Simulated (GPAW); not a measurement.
**Second-order optical response of AlP**

Wanted: χ(2) of AlP below and across the gap. The cell comes from an older database entry, whose edges can differ from later determinations, mostly by under a per cent.

Main program and level: GPAW 26.7.0; DFT, PBE, plane-wave PAW (GPAW data sets), scalar-relativistic, independent-particle second-harmonic generation.

The database entry behind the starting cell differs from later determinations by our own check (0.1 to 0.3 % short, probably kX units), so it need not match the best structure at ambient conditions.

## (1) Set-up

Symmetry: F-43m, No. 216, cubic system. The conventional cell has a = 5.451 Å, b = 5.451 Å, c = 5.451 Å, α = 90.00°, β = 90.00°, γ = 90.00°. P has 4 Al at 2.36 Å nearest. Nearest to Al lie 4 P at 2.36 Å. Farther neighbours are not listed.

## (2) Ground state

First the ground state: is it a metal or has it a gap?

This step: DFT, PBE, plane-wave PAW (GPAW data sets), scalar-relativistic, ground state (GPAW 26.7.0).

Contents of gs.py:

```python
from ase import Atoms
from ase.dft.bandgap import bandgap
from gpaw import GPAW, PW, FermiDirac

atoms = Atoms(['P', 'Al'],
              cell=[[0.000000000000, 2.725500000000, 2.725500000000],
                    [2.725500000000, 0.000000000000, 2.725500000000],
                    [2.725500000000, 2.725500000000, 0.000000000000]],
              scaled_positions=[[0.750000000000, 0.750000000000, 0.750000000000],
                                [0.000000000000, 0.000000000000, 0.000000000000]],
              pbc=[True, True, True])
atoms.calc = GPAW(mode=PW(500), xc='PBE', kpts={'size': (7, 7, 7), 'gamma': True},
                  occupations=FermiDirac(0.05), maxiter=150, txt='gs.txt')
print('energy (eV)', atoms.get_potential_energy())
print('Fermi level (eV)', atoms.calc.get_fermi_level())
print('valence electrons', atoms.calc.get_number_of_electrons())
print('gap (eV)', bandgap(atoms.calc, output=None)[0])
print('direct gap (eV)', bandgap(atoms.calc, direct=True, output=None)[0])
atoms.calc.write('gs.gpw')
```

Launch:

```
> OMP_NUM_THREADS=1 python gs.py
```

Numbers of over 12 decimals in the logs are rounded to 6 here.

Log:

```text
__  _  _
 | _ |_)|_||  |
 |__||  | ||/\| - 26.7.0

Versions:
  Python: 3.12.14
  ASE:    3.29.0
  Numpy:  2.5.5
  Scipy:  1.18.1
  Libxc:  7.0.0

Input parameters:
  mode=PW(ecut=500.0),
  kpts=MonkhorstPack(size=(7, 7, 7), gamma=True),
  maxiter=150,
  occupations=Occupations(name='fermi-dirac', width=0.05, fixmagmom=False),
  xc=XC(name='PBE')

Diagonalizing LCAO Hamiltonian
Converting LCAO to pw mode

[...]
|          6 |         8.862 |     0.000 |
|          7 |         8.862 |     0.000 |

Gap: 1.696 eV
Transition (v -> c):
  (s=0, k=0, n=3, [0.00, 0.00, 0.00]) -> (s=0, k=16, n=4, [0.43, 0.43, 0.00])
Direct/indirect transitions are different
Direct gap: 3.343 eV
Transition at: (s=0, k=0, n=3, [0.00, 0.00, 0.00])

--- standard output ---
energy (eV) -10.323186
Fermi level (eV) 5.133052
valence electrons 8.0
gap (eV) 1.696117
direct gap (eV) 3.343276
[key lines of the parts left out:]
Converged in 8 steps
Free energy:     -10.323186
dipole moment: (-6.402293, -6.402293, -6.402293)  # |e|*Ang
```

Wall time 2.8 s (1 thread of Arm Neoverse V2, shared host); peak memory 0.13 GiB.

Read-outs, printed or worked out from the files:

```
energy                 : -10.32 eV
Fermi energy           : 5.133 eV
gap on the k-mesh      : 1.696 eV
direct gap on the mesh : 3.343 eV
electrons              : 8
```

There is a gap, 1.70 eV on this mesh (points off the mesh can give less).

## (3) Momentum matrix elements

Second-order sums need momentum matrix elements between all pairs of bands on a mesh that isn't folded by the point group.

This step: DFT, PBE, plane-wave PAW (GPAW data sets), scalar-relativistic, bands at fixed density, momentum matrix elements (GPAW 26.7.0).

Contents of nlo.py:

```python
from ase.dft.bandgap import bandgap
from gpaw import GPAW, FermiDirac
from gpaw.nlopt.matrixel import make_nlodata

calc = GPAW('gs.gpw').fixed_density(kpts={'size': (10, 10, 10), 'gamma': False}, nbands=22, convergence={'bands': 16},
                                    occupations=FermiDirac(0.001), symmetry={'point_group': False, 'time_reversal': True}, txt='nlo.txt')
print('gap (eV)', bandgap(calc, output=None)[0])
print('direct gap (eV)', bandgap(calc, direct=True, output=None)[0])
print('top band over the Fermi level (eV)', min(calc.get_eigenvalues(kpt=k)[15] for k in range(len(calc.get_ibz_k_points()))) - calc.get_fermi_level())
calc.write('nlo.gpw', mode='all')
make_nlodata('nlo.gpw', ni=0, nf=16).write('mml.npz')
```

Launch:

```
> OMP_NUM_THREADS=1 python nlo.py
```

Log:

```text
Diagonalizing LCAO Hamiltonian
Converting LCAO to pw mode
convergence criteria:
- Maximum integral of absolute [eigenst]ate change: 4e-08 eV^2 / valence electron
maximum number of iterations: 150

SCF iterations
|iter     |      energy | eigst |  dens |
|iter:   1||             | +2.57 |       |
|iter:   2||             | +1.16 |       |
|iter:   3||             | -1.08 |       |
|iter:   4||             | -2.73 |       |
|iter:   5||             | -4.44 |       |
|iter:   6||             | -5.69 |       |
|iter:   7||             | -7.05 |       |
[...]
Versions:
  Python: 3.12.14
  ASE:    3.29.0
  Numpy:  2.5.5
  Scipy:  1.18.1
  Libxc:  7.0.0

Input parameters:
  mode=PW(ecut=500.0),
  convergence={'bands': 16},
  gpts=array([20, 20, 20]),
  kpts=MonkhorstPack(size=(10, 10, 10), gamma=False),
  maxiter=150,
  nbands=22,
  occupations=Occupations(name='fermi-dirac', width=0.001, fixmagmom=False),
  parallel={},
  symmetry=Symmetry(point_group=False),
  xc=XC(name='PBE')

--- standard output ---
gap (eV) 1.700941
direct gap (eV) 3.537802
top band over the Fermi level (eV) 16.804699
At least 0.01 GB of memory is required on master.
Calculating momentum matrix elements for spin channel 0.
5.185366s |----------------------------------------| Time: 2.474s
```

Elapsed: 96 s, on 1 thread; peak memory 0.47 GiB.

This step gave:

| Quantity | Value |
| --- | --- |
| direct gap on the mesh | 3.538 eV |

## (4) Second-harmonic generation

χ(2) couples two photons to one and vanishes in a crystal with a centre of inversion.

This step: DFT, PBE, plane-wave PAW (GPAW data sets), scalar-relativistic, independent-particle second-harmonic generation (GPAW 26.7.0).

Contents of shg.py:

```python
import numpy as np
from gpaw.mpi import world
from gpaw.nlopt.basic import NLOData
from gpaw.nlopt.shg import get_shg

nlodata = NLOData.load('mml.npz', comm=world)
w = np.linspace(0.05, 6, 121)
for pol in ['xyz']:
    x = get_shg(nlodata, freqs=w, eta=0.05, pol=pol, eshift=0, gauge='lg', out_name=f'shg_{pol}.npy')
    np.savetxt(f'shg_{pol}.txt', np.c_[w, x[1].real * 1e12, x[1].imag * 1e12], fmt='%.5g', header='eV, Re and Im chi(2) in pm/V')
```

Launch:

```
> OMP_NUM_THREADS=1 python shg.py
```

Log:

```text

--- standard output ---
Calculating SHG spectrum (in 1 cores).
Calculation in the lg gauge for element xyz.
At least 35.16 MB of memory is required.
15.121698s |----------------------------------------| Time: 7.471s
```

Run time: 8.1 s. Hardware: 1 thread; peak memory 0.1 GiB.

This step gave:

```
largest chi(2) component at low energy : 43.95 pm/V
largest chi(2) at a resonance          : 797.9 pm/V
```

The |χ(2)(−2ω;ω,ω)|, xyz by pump photon energy:

| pump photon energy (eV) | \|χ(2)(−2ω;ω,ω)\|, xyz (pm/V) |
| --- | --- |
| 0.2 | 44.5 |
| 0.4 | 46.5 |
| 0.6 | 50.0 |
| 0.8 | 55.6 |
| 1.0 | 64.3 |
| 1.2 | 78.3 |
| 1.4 | 102 |
| 1.6 | 150 |
| 1.8 | 273 |
| 2.0 | 442 |
| 2.2 | 589 |
| 2.4 | 679 |
| 2.6 | 578 |
| 2.8 | 531 |
| 3.0 | 289 |
| 3.2 | 270 |
| 3.4 | 261 |
| 3.6 | 173 |
| 3.8 | 180 |
| 4.0 | 204 |
| 4.2 | 167 |
| 4.4 | 160 |
| 4.6 | 203 |
| 4.8 | 83.8 |
| 5.0 | 18.1 |
| 5.2 | 26.1 |
| 5.4 | 34.5 |
| 5.6 | 57.5 |
| 5.8 | 9.18 |
| 6.0 | 25.8 |

## (5) Shift current

Without inversion, absorption moves charge within the cell, which gives a direct current under uniform light.

This step: DFT, PBE, plane-wave PAW (GPAW data sets), scalar-relativistic, independent-particle shift current (GPAW 26.7.0).

Contents of shift.py:

```python
import numpy as np
from gpaw.mpi import world
from gpaw.nlopt.basic import NLOData
from gpaw.nlopt.shift import get_shift

nlodata = NLOData.load('mml.npz', comm=world)
w = np.linspace(0.0, 8, 121)
for pol in ['xyz']:
    x = get_shift(nlodata, freqs=w, eta=0.2, pol=pol, eshift=0, Etol=0.01, out_name=f'shift_{pol}.npy')
    np.savetxt(f'shift_{pol}.txt', np.c_[w, x[1].real * 1e6], fmt='%.5g', header='eV, sigma in uA/V^2')
```

Launch:

```
> OMP_NUM_THREADS=1 python shift.py
```

Log:

```text

--- standard output ---
Calculating shift current (in 1 cores).
Calculation for element xyz.
At least 35.16 MB of memory is required.
0.937343s |----------------------------------------| Time: 0.383s
```

The job ended after 1 s (1 thread; peak memory 0.1 GiB).

Read-outs, printed or worked out from the files:

- largest shift conductivity in size: 95.95 uA/V²

Table of shift-current conductivity, xyz by photon energy:

photon energy (eV), shift-current conductivity, xyz (uA/V²) and a bar:
```
     0.00        0.0 
     0.25        0.1 
     0.50        0.2 
     0.75        0.3 
     1.00        0.4 
     1.25        0.5 
     1.50        0.7 
     1.75        0.8 
     2.00        1.1 
     2.25        1.3 
     2.50        1.7 #
     2.75        2.3 #
     3.00        3.2 #
     3.25        4.9 ##
     3.50        8.3 ###
     3.75       14.9 #####
     4.00       29.6 ##########
     4.25       63.9 #####################
     4.50       93.1 ##############################
     4.75       81.3 ##########################
     5.00       59.7 ###################
     5.25       51.3 #################
     5.50       42.7 ##############
     5.75       29.6 ##########
     6.00       23.1 #######
     6.25       16.0 #####
     6.50       14.1 #####
     6.75       11.2 ####
     7.00       10.2 ###
     7.25       10.4 ###
     7.50        6.7 ##
     7.75        4.3 #
     8.00        5.8 ##
```

## (6) Outcome

| Quantity | Value |
| --- | --- |
| largest chi(2) component at low energy (second-harmonic generation, xyz) | 44.0 pm/V |
| largest shift conductivity in size (shift current) | 95.9 uA/V² |

What this shows: The largest component at low energy is 44.0 pm/V; the highest resonance of the components run reaches 798 pm/V on the program's fine grid, a height that hangs on mesh and broadening. Heights and fine structure depend on the k-mesh and the broadening typed. These are independent-particle sums without local fields or excitons, and a gap that is too small makes χ(2) too large.

[Machine, clock and banner lines and Python warnings are left out of the logs.]

[Logs are printed without paths, hosts, clocks, repeated set-up lines and the standing remarks that a program may print on its own settings, such as how far it seeks lower states.]

[Hosts, paths, dates, database ids (printed as entryN), source tags and the programs' standing remarks are cut or masked in the printed files.]
